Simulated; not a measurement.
Entries from a set of simulations; values are calculated unless marked as measured.

### InP (F-43m): relaxing the cell for a phonon run

It takes space group F-43m (No. 216, cubic). Conventional cell: a = 5.960 Å, b = 5.960 Å, c = 5.960 Å, α = 90.00°, β = 90.00°, γ = 90.00°. Nearest to In lie 4 P at 2.58 Å. Nearest to P lie 4 In at 2.58 Å. Farther neighbours are not listed.

* method: DFT PBE, scalar-relativistic, plane waves, PAW; PAW set soft_1
* program: unnamed code
* settings of one run: cutoff 420 eV, 20×20×20 k-mesh, fixed occupations, PAW set soft 1
* cost: 5 runs, 21 s in all on 4 threads of Intel Xeon Platinum 8488C (Sapphire Rapids), shared host (the runs of this entry)
* notes: The database entry behind the starting cell differs from later determinations by our own check (0.1 to 0.3 % short, probably kX units).
* space group after relaxation (within 0.01 Å): F-43m
* lattice constant a: 5.960 Å
* lattice constant b: 5.960 Å
* lattice constant c: 5.960 Å
* volume per atom: 26.5 Å³
* gap on the k-mesh: 0.441 eV

The forces vanish by symmetry and the pressure is 0.007 GPa, within the tolerances set. The cell now holds 26.46 Å³/atom. The relaxation keeps the symmetry of its start, so it says nothing on stability against lower symmetry.

[Hosts, paths, dates, database ids (printed as entryN), source tags and the programs' standing remarks are cut or masked in the printed files.]
